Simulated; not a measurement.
# Lattice thermal conductivity of germanium near room temperature from its elastic constants by Slack's formula

Germanium wafers serve as substrates for solar cells and as detector material, and in both uses heat must leave through the crystal. We ask how much of its lattice thermal conductivity can be had from three elastic constants, the atomic mass and the volume, and how far the result lies above the lowest value that a solid with these sound velocities could have. The crystal is the diamond-structure phase.

## From kinetic theory to the scaling law

Phonons with heat capacity $C$ per volume, velocity $v$ and mean free path $\Lambda$ conduct heat as a gas does:

$$\kappa=\tfrac13\,C\,v\,\Lambda .$$

Take first one atom in the cell, with volume $\delta^3$. Near and above the Debye temperature each of the three modes per atom holds $k_BT$, so $C=3k_B/\delta^3$.

The mean free path is set by three-phonon umklapp scattering. Thermal motion strains the lattice. Equating the elastic energy per atom, about $\tfrac12\bar Mv^2\varepsilon^2$, with half the thermal energy $3k_BT$ gives $\varepsilon^2\sim k_BT/(\bar Mv^2)$, apart from a number. A strain $\varepsilon$ changes the local frequencies by a fraction $\gamma\varepsilon$, where $\gamma$ is the Grüneisen parameter. The scattering probability goes as the square of this, once per lattice period:

$$\frac1\Lambda\propto\frac{\gamma^2k_BT}{\bar Mv^2\delta},\qquad \kappa\propto\frac{\bar Mv^3}{\gamma^2T\delta^2}.$$

The Debye model replaces the Brillouin zone by a sphere that holds one state per atom and branch:

$$\delta^3\int_0^{q_D}\frac{q^2\,dq}{2\pi^2}=1\;\Rightarrow\; q_D=\frac{(6\pi^2)^{1/3}}{\delta},\qquad k_B\Theta=\hbar vq_D .$$

Hence $v^3=(k_B\Theta/\hbar)^3\delta^3/(6\pi^2)$, and

$$\kappa=A\,\frac{\bar M\delta\,\Theta^3}{\gamma^2T}.$$

Scaling cannot supply the number $A$. We take it from Leibfried and Schlömann's treatment of the Boltzmann equation, with Julian's correction:

$$A=\frac{0.849\times3\times4^{1/3}}{20\pi^3\left(1-0.514/\gamma+0.228/\gamma^2\right)}\left(\frac{k_B}{\hbar}\right)^3 .$$

## Several atoms in the cell

Slack lets only the acoustic modes carry heat. With $n$ atoms in the cell their heat capacity is $3k_B/(n\delta^3)$, and the lattice period becomes $n^{1/3}\delta$. All modes still strain the lattice, so the mean atomic mass stays in the scattering law. The two changes multiply $\kappa$ by $n^{-1}n^{1/3}=n^{-2/3}$. With the acoustic cut-off $\Theta_a=\Theta n^{-1/3}$, which follows from the cell volume $n\delta^3$,

$$\kappa=\frac{A\bar M\delta\,n^{1/3}\Theta_a^3}{\gamma^2T}=\frac{A\bar M\delta\,\Theta^3}{\gamma^2Tn^{2/3}} .$$

## The floor

The conductivity is lowest when every mode, optical ones included, scatters within half a wavelength, $\Lambda=\pi/q$. At high temperature each mode contributes $k_B$ to the heat capacity, and the sum over one longitudinal and two transverse branches is

$$\kappa_{\min}=\frac13\sum_i\int_0^{q_D}\frac{q^2\,dq}{2\pi^2}\,k_Bv_i\,\frac{\pi}{q}=\frac{k_Bq_D^2}{12\pi}\,(v_l+2v_t).$$

Inserting $q_D^2=(6\pi^2/V_a)^{2/3}$, with $V_a=\delta^3$, gives

$$\kappa_{\min}=\tfrac12\left(\frac{\pi}{6}\right)^{1/3}k_BV_a^{-2/3}(v_l+2v_t).$$

## Data for germanium

| quantity | symbol | value | unit | origin |
| --- | --- | --- | --- | --- |
| elastic constant C₁₁, ions relaxed, 0 K | $C_{11}$ | 122.4 | GPa | computed [1] |
| elastic constant C₁₂, ions relaxed, 0 K | $C_{12}$ | 46.98 | GPa | computed [1] |
| elastic constant C₄₄, ions relaxed, 0 K | $C_{44}$ | 62.89 | GPa | computed [1] |
| mean atomic mass | $\bar M$ | 72.630 | u | tabulated atomic mass (natural abundance) |
| volume an atom | $V_a$ | 22.208 | Å³ | computed [1] |
| atoms in the primitive cell | $n$ | 2 | – | from the cell |
| temperature of the measurement | $T$ | 300 | K | condition of the measurement |

[1] Computed: unnamed code, DFT LDA, scalar-relativistic, plane waves, PAW.

Constants: $u$ = 1.6605×10⁻²⁷ kg; $\hbar$ = 1.0546×10⁻³⁴ J s; $k_B$ = 1.3806×10⁻²³ J/K.

The elastic constants come from this run:

The runs behind the computed values (settings):

| task | program | k mesh | cutoff | occupations | volume an atom (Å³) | gap on the mesh (eV) |
| --- | --- | --- | --- | --- | --- | --- |
| elastic | unnamed code | 30×30×30 | 420 eV | methfessel-paxton 0.25 eV | 22.208 | none |

## Sound velocities and Debye temperature

The bulk modulus is

$$K=\frac{C_{11}+2C_{12}}3=\frac{122.4+2\times46.98}{3}=72.12\ \text{GPa}.$$

For the shear modulus of a polycrystal we average the Voigt and Reuss values:

$$G_V=\frac{C_{11}-C_{12}+3C_{44}}5=\frac{122.4-46.98+3\times62.89}{5}=52.82\ \text{GPa},$$

$$G_R=\frac{5(C_{11}-C_{12})C_{44}}{4C_{44}+3(C_{11}-C_{12})}=\frac{5\times(122.4-46.98)\times62.89}{4\times62.89+3\times(122.4-46.98)}=49.63\ \text{GPa},$$

$$G=\frac{G_V+G_R}2=\frac{52.82+49.63}{2}=51.23\ \text{GPa}.$$

The density and the two sound velocities follow:

$$\rho=\frac{\bar M}{V_a}=\frac{72.630\times1.6605\times10^{-27}\ \text{kg}}{22.208\times10^{-30}\ \text{m}^3}=5431\ \text{kg/m}^3,$$

$$v_l=\sqrt{\frac{K+\frac43G}{\rho}}=\sqrt{\frac{(72.12+\frac43\times51.23)\times10^9}{5431}}=5085\ \text{m/s},$$

$$v_t=\sqrt{\frac G\rho}=\sqrt{\frac{51.23\times10^9}{5431}}=3071\ \text{m/s}.$$

The number of modes below a given frequency goes as $v^{-3}$ in each branch, so the Debye velocity averages that power:

$$v_m=\left[\frac13\left(\frac1{5085^3}+\frac2{3071^3}\right)\right]^{-1/3}=3395\ \text{m/s},$$

$$\Theta_D=\frac{\hbar v_m}{k_B}\left(\frac{6\pi^2}{V_a}\right)^{1/3}=\frac{1.0546\times10^{-34}}{1.3806\times10^{-23}}\times3395\times\left(\frac{6\pi^2}{22.208\times10^{-30}}\right)^{1/3}=359.6\ \text{K}.$$

We use this as $\Theta$. The acoustic cut-off $\Theta_a$ then lies just below 300 K, at the edge of the range where the formula holds.

## Grüneisen parameter and conductivity

Poisson's ratio is

$$\nu=\frac{3K-2G}{2(3K+G)}=\frac{3\times72.12-2\times51.23}{2\times(3\times72.12+51.23)}=0.213 .$$

An empirical correlation, not a derivation, turns it into a Grüneisen parameter:

$$\gamma\approx\frac32\,\frac{1+\nu}{2-3\nu}=\frac{1.5\times(1+0.213)}{2-3\times0.213}=1.34 .$$

For mass in u and length in Å, the prefactor takes the conversion factors $1.6605\times10^{-27}$ and $10^{-10}$:

$$A=\frac{0.849\times3\times4^{1/3}}{20\pi^3\left(1-\frac{0.514}{1.34}+\frac{0.228}{1.34^2}\right)}\left(\frac{1.3806\times10^{-23}}{1.0546\times10^{-34}}\right)^3\times1.6605\times10^{-27}\times10^{-10}$$

$$A=3.27\times10^{-6}\ \text{W/(m K}^3\text{ u Å)}.$$

The conductivity at 300 K is therefore

$$\kappa=\frac{3.27\times10^{-6}\times72.630\times22.208^{1/3}\times359.6^3}{1.34^2\times300\times2^{2/3}}=36.3\ \text{W/(m K)},$$

and the floor is

$$\kappa_{\min}=\frac12\left(\frac\pi6\right)^{1/3}\times1.3806\times10^{-23}\times(22.208\times10^{-30})^{-2/3}\times(5085+2\times3071)=0.791\ \text{W/(m K)}.$$

## Against measurement

| quantity | estimate | reference | unit | estimate less reference |
| --- | --- | --- | --- | --- |
| lattice thermal conductivity, against measurement (total thermal conductivity, natural isotopic composition) | 36.3 | 51 (a) | W/(m K) | −14.7 (−29 %) |

(a) Measured: "Observation of second sound in a rapidly varying temperature field in Ge" (2020, arXiv:2007.05487); 300 K; 3-omega method; piece of a natural Ge substrate; natural isotopic composition; temperature of the 3-omega value only implied as room temperature.

The estimate is 29 % below the one measured value in the table, and within the factor of two usually expected of this formula. It is about 46 times the minimum conductivity, so crystalline germanium is far from the floor.

The reference comes from a single piece of substrate, and the table gives neither its doping nor an uncertainty. The conductivity usually quoted for natural germanium at room temperature is higher, so the percentage above belongs to this sample and probably understates the miss for good bulk crystals. The reference is also a total conductivity, but the electronic share is small in germanium at room temperature unless the doping is heavy. Its temperature is only implied; since $\kappa\propto1/T$, a few kelvin matter by a per cent or two. More important, the sample has the natural isotope mixture, whose mass disorder scatters phonons. The formula omits this, so its proper target, a crystal limited by umklapp scattering alone, lies above the measured value and the real shortfall is larger.

Taking the cut-off from the sound velocities cannot explain a low result. The transverse acoustic branches of germanium flatten strongly towards the zone boundary, so $\Theta_D$ overstates the cut-off and raises $\kappa$. A cut-off 10 % lower would take away about a quarter of the result.

An error in the Grüneisen parameter can act in the right direction. In germanium, as in many other tetrahedral semiconductors, transverse acoustic modes near the zone boundary soften under pressure. Their negative contributions pull the thermal average of $\gamma$ well below what a correlation with Poisson's ratio suggests. We therefore take too large a $\gamma$ to be the likeliest main cause of the low result, though no calculation here tests it, and a shear modulus that is too soft could add to it. The errors that raise $\kappa$ act against both, so the miss would be larger without this partial cancellation.

## Which input limits the accuracy

The limiting input is $\gamma$. Because $A$ also contains it,

$$\kappa\propto\frac{\Theta^3}{\gamma^2-0.514\gamma+0.228},\qquad
\frac{\partial\ln\kappa}{\partial\ln\gamma}=-\frac{2\gamma^2-0.514\gamma}{\gamma^2-0.514\gamma+0.228}\approx-2.2 .$$

A value of $\gamma$ about 15 % smaller would reproduce the 51 W/(m K) of the table; a higher reference would call for a larger reduction. A $\gamma$ 30 % smaller than ours, still within the doubt of the correlation for a tetrahedral crystal, would roughly double $\kappa$.

The shear modulus comes next, because it enters twice. Transverse waves dominate $v_m$, so $\Theta^3$ goes nearly as $G^{3/2}$. At fixed $K$, the formulas for $\nu$ and $\gamma$ give

$$\frac{\partial\ln\gamma}{\partial\ln G}=-\frac{G}{\gamma}\,\frac{15}{2(2-3\nu)^2}\,\frac{9K}{2(3K+G)^2}\approx-0.7 .$$

Together, $\kappa$ goes roughly as $G^3$, and an error of 5 % in $G$ becomes about 15 % in $\kappa$. Such an error is plausible here, since the calculation finds no gap and treats the semiconductor as a metal. Electrons that can redistribute under shear lower the energy of the strained crystal, which softens $G$ and lowers $\kappa$; the usual overbinding of the LDA works the other way.

Measured cost of this study's runs, whether or not they are used above (LDA, Ge, 2 atoms, k-mesh 30×30×30, cutoff 420 eV), all on 4 threads of Arm Neoverse V2, shared host:

| run | wall time |
| --- | --- |
| cell relaxation | 26 s |
| elastic constants | 4 min |

[Starting structures of one or more of these runs were taken from the Crystallography Open Database.]
